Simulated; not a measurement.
## SnH5CN2Cl3 (Amm2): G0W0 levels on several kinds of atomic data

Aim: G0W0 levels of SnH5CN2Cl3 (Amm2) at Γ with PAW set soft_1, hard PAW, norm-conserving and all-electron data.

Main program and level: unnamed code; G0W0 on PBE, plane waves, several kinds of atomic data.

This is a report of a sequence of runs, with most program output left out.

## 1. The starting structure

Symmetry: Amm2, No. 38, orthorhombic system. Conventional cell: a = 6.040 Å, b = 7.718 Å, c = 8.308 Å, α = 90.00°, β = 90.00°, γ = 90.00°. Nearest to Sn lie 6 Cl at 2.74 to 3.03 Å. H has 1 N at 1.02 Å nearest. Nearest to H lie 1 N at 1.01 Å. H has 1 C at 1.09 Å nearest. Nearest to C lie 1 H at 1.09 Å and 2 N at 1.31 Å. Nearest to N lie 2 H at 1.01 to 1.02 Å and 1 C at 1.31 Å. Farther neighbours and most contacts between anions are not listed.

Coordinates:

```cif
data_structure
_symmetry_space_group_name_H-M 'Amm2'
_symmetry_Int_Tables_number 38
_cell_length_a 6.0405
_cell_length_b 7.7184
_cell_length_c 8.3078
_cell_angle_alpha 90.000
_cell_angle_beta 90.000
_cell_angle_gamma 90.000
_cell_volume 387.33
loop_
_atom_site_label
_atom_site_type_symbol
_atom_site_symmetry_multiplicity
_atom_site_Wyckoff_symbol
_atom_site_fract_x
_atom_site_fract_y
_atom_site_fract_z
_atom_site_occupancy
Sn1 Sn 2 b 0.50000 0.50000 0.87225 1
H1 H 4 c 0.20550 0.50000 0.22551 1
H2 H 4 c 0.32968 0.50000 0.41618 1
H3 H 2 a 0.00000 0.50000 0.55332 1
C1 C 2 a 0.00000 0.50000 0.42172 1
N1 N 4 c 0.19109 0.50000 0.34758 1
Cl1 Cl 4 e 0.50000 0.75230 0.10351 1
Cl2 Cl 2 a 0.00000 0.50000 0.89395 1
```

The cell and positions are those that the Materials Project relaxed with its own functionals (PBE, PBE+U or r2SCAN), kept fixed.

## 2. PAW set soft_1 data

Now the one-shot GW correction: screening in the RPA, then the self-energy of the levels asked for. This step takes PAW set soft_1 files.

This step: G0W0 on PBE, plane waves, PAW; PAW set soft_1.

File input.yaml:

```yaml
crystal:
  lattice:
    - [6.040487, 0.0, 0.0]
    - [0.0, 3.859191, 4.153885]
    - [0.0, -3.859191, 4.153885]
  atoms:
    - { symbol: Sn, position: [0.5, 0.372251, 0.372251] }
    - { symbol: H, position: [0.205496, 0.725508, 0.725508] }
    - { symbol: H, position: [0.794504, 0.725508, 0.725508] }
    - { symbol: H, position: [0.329683, 0.916176, 0.916176] }
    - { symbol: H, position: [0.670317, 0.916176, 0.916176] }
    - { symbol: H, position: [0.0, 0.053322, 0.053322] }
    - { symbol: C, position: [0.0, 0.921717, 0.921717] }
    - { symbol: "N", position: [0.191086, 0.847581, 0.847581] }
    - { symbol: "N", position: [0.808914, 0.847581, 0.847581] }
    - { symbol: Cl, position: [0.5, 0.855812, 0.351215] }
    - { symbol: Cl, position: [0.5, 0.351215, 0.855812] }
    - { symbol: Cl, position: [0.0, 0.393951, 0.393951] }
kpoints:
  mp_grid: { grid: [2, 2, 2] }
hamiltonian:
  xc: pbe
  pseudopotentials: { kind: paw, paw: { folder: soft_1 } }
scf:
  occupations: { method: fixed }
gw:
  n_empty_bands: 807
  ecut_chi: 150.0
  qp_bands: [v6, c3]
  qp_kpoints: [[0, 0, 0]]
  screening: { model: contour_deformation }
```

Launch:

```
$ dft run input.yaml --threads 2 --pin off --max-ram 92160MiB --backend cuda --events-out ev --progress --plain --runs-dir out --devices 1 --max-vram 13GiB
```

The job ended after 12 s (1 × NVIDIA H100 80GB HBM3 (shared by 6 runs) with 2 threads of AMD EPYC 7R13 (Zen 3), shared host; peak memory 1.7 GiB; 16 s of CPU time).

Numbers from this step:

* bands summed: 834
* RPA ε∞ on this mesh (eigenvalues): 8.569, 9.952, 10.16
* plane waves in the screening matrix: 819
* q-points in the mesh: 8
* least direct G0W0 gap on the computed points: 6.772 eV

## 3. Hard PAW data

This step: G0W0 on PBE, plane waves, PAW.

input.yaml, as its differences from that of step 2:

```diff
@@ -22,3 +22,3 @@
   xc: pbe
-  pseudopotentials: { kind: paw, paw: { folder: soft_1 } }
+  pseudopotentials: { kind: paw, source: dft }
 scf:
```

Run time: 42 s. Hardware: 1 × NVIDIA H100 80GB HBM3 (shared by 6 runs) with 2 threads; peak memory 2.6 GiB; 55 s of CPU time.

This step gave:

| Quantity | Value |
| --- | --- |
| bands summed | 838 |
| RPA ε∞ on this mesh (eigenvalues) | 8.571, 9.955, 10.17 |
| plane waves in the screening matrix | 819 |
| q-points in the mesh | 8 |
| least direct G0W0 gap on the computed points | 6.765 eV |

## 4. Norm-conserving data

This step: G0W0 on PBE, plane waves, norm-conserving pseudopotentials.

input.yaml, as its differences from that of step 3:

```diff
@@ -22,3 +22,3 @@
   xc: pbe
-  pseudopotentials: { kind: paw, source: dft }
+  pseudopotentials: { kind: nc }
 scf:
```

It took 36 s on 1 × NVIDIA H100 80GB HBM3 (shared by 6 runs) with 2 threads; peak memory 3.3 GiB.

Numbers from this step:

```
bands summed                                 : 834
RPA ε∞ on this mesh (eigenvalues)            : 8.543, 9.913, 10.12
plane waves in the screening matrix          : 819
least direct G0W0 gap on the computed points : 6.762 eV
```

## 5. All-electron data

This step: G0W0 on PBE, plane waves, all-electron datasets made for the crystal.

input.yaml, as its differences from that of step 4:

```diff
@@ -22,3 +22,3 @@
   xc: pbe
-  pseudopotentials: { kind: nc }
+  pseudopotentials: { kind: all_electron }
 scf:
```

The job ended after 1.8 min (1 × NVIDIA H100 80GB HBM3 (shared by 6 runs) with 2 threads; peak memory 9.1 GiB; 2.9 min of CPU time).

Numbers from this step:

```yaml
bands_summed: 870
rpa_eps_infinity_on_this_mesh_eigenvalues: 8.585, 9.975, 10.18
plane_waves_in_the_screening_matrix: 819
least_direct_g0w0_gap_on_the_computed_points: 6.771 eV
```

## 6. The levels at Γ

PBE levels at Γ, in eV from the top filled level at Γ, which need not be the valence top:

```csv
band,PAW set soft_1,hard PAW,norm-conserving,all-electron
v6,-0.897,-0.898,-0.898,-0.898
v5,-0.727,-0.727,-0.727,-0.726
v4,-0.722,-0.722,-0.724,-0.722
v3,-0.463,-0.463,-0.465,-0.463
v2,-0.214,-0.214,-0.214,-0.213
v1,0.000,0.000,0.000,0.000
c1,4.658,4.663,4.662,4.661
c2,5.641,5.649,5.649,5.650
c3,6.255,6.256,6.253,6.256
```

G0W0 levels at Γ, in eV from the top filled level at Γ, which need not be the valence top:

```csv
band,PAW set soft_1,hard PAW,norm-conserving,all-electron
v6,-0.884,-0.903,-0.901,-0.892
v5,-0.731,-0.731,-0.731,-0.731
v4,-0.677,-0.676,-0.678,-0.676
v3,-0.373,-0.372,-0.375,-0.372
v2,-0.191,-0.191,-0.192,-0.190
v1,0.000,0.000,0.000,0.000
c1,6.772,6.765,6.762,6.771
c2,7.127,7.131,7.131,7.141
c3,7.644,7.652,7.654,7.662
```

Times are wall times on 1 × NVIDIA H100 80GB HBM3 (shared by 6 runs) with 2 threads of AMD EPYC 7R13 (Zen 3), shared host, good to a factor of about two.

```csv
data,cutoff (eV),plane waves,electrons,time,host memory (GiB)
PAW set soft_1,420,3785,54.0,12 s,1.7
hard PAW,870,11305,62.0,42 s,2.6
norm-conserving,1240,19231,54.0,36 s,3.3
all-electron,2700,61653,126.0,1.8 min,9.1
```

## 7. Summary of results

| Item | Value |
| --- | --- |
| PAW set soft_1 | direct gap at Γ 6.77 eV (start 4.66 eV) |
| hard PAW | direct gap at Γ 6.76 eV (start 4.66 eV) |
| norm-conserving | direct gap at Γ 6.76 eV (start 4.66 eV) |
| all-electron | direct gap at Γ 6.77 eV (start 4.66 eV) |
| settings | 2×2×2 mesh, 807 empty bands, screening to 150 eV |

**Reading.** Against the all-electron run, the direct G0W0 gap at Γ differs by +0.0002 eV (PAW set soft_1), −0.01 eV (hard PAW) and −0.01 eV (norm-conserving), and the starting gap by −0.003, +0.002 and +0.001 eV. The largest difference in any level is −0.02 eV, for c3 on PAW set soft_1 data. All runs share mesh, empty bands and screening cutoff, which are modest; harder data converge more slowly in bands, so part of the differences is basis error. The many-body steps are scalar-relativistic: spin-orbit coupling is not in them.

[Paths, hosts, dates, memory and timing lines, banners, echoed tables and standing remarks are left out of the program output.]

[Logs are printed without paths, hosts, clocks, repeated set-up lines and the standing remarks that a program may print on its own settings, such as how far it seeks lower states.]

[Runs of the session that timed out or met a known fault of the program may be left out.]

[Cells called generated may have been cut or substituted from an entry of the Crystallography Open Database or the Materials Project.]

[Hosts, paths, dates, database ids (printed as entryN), source tags and the programs' standing remarks are cut or masked in the printed files.]
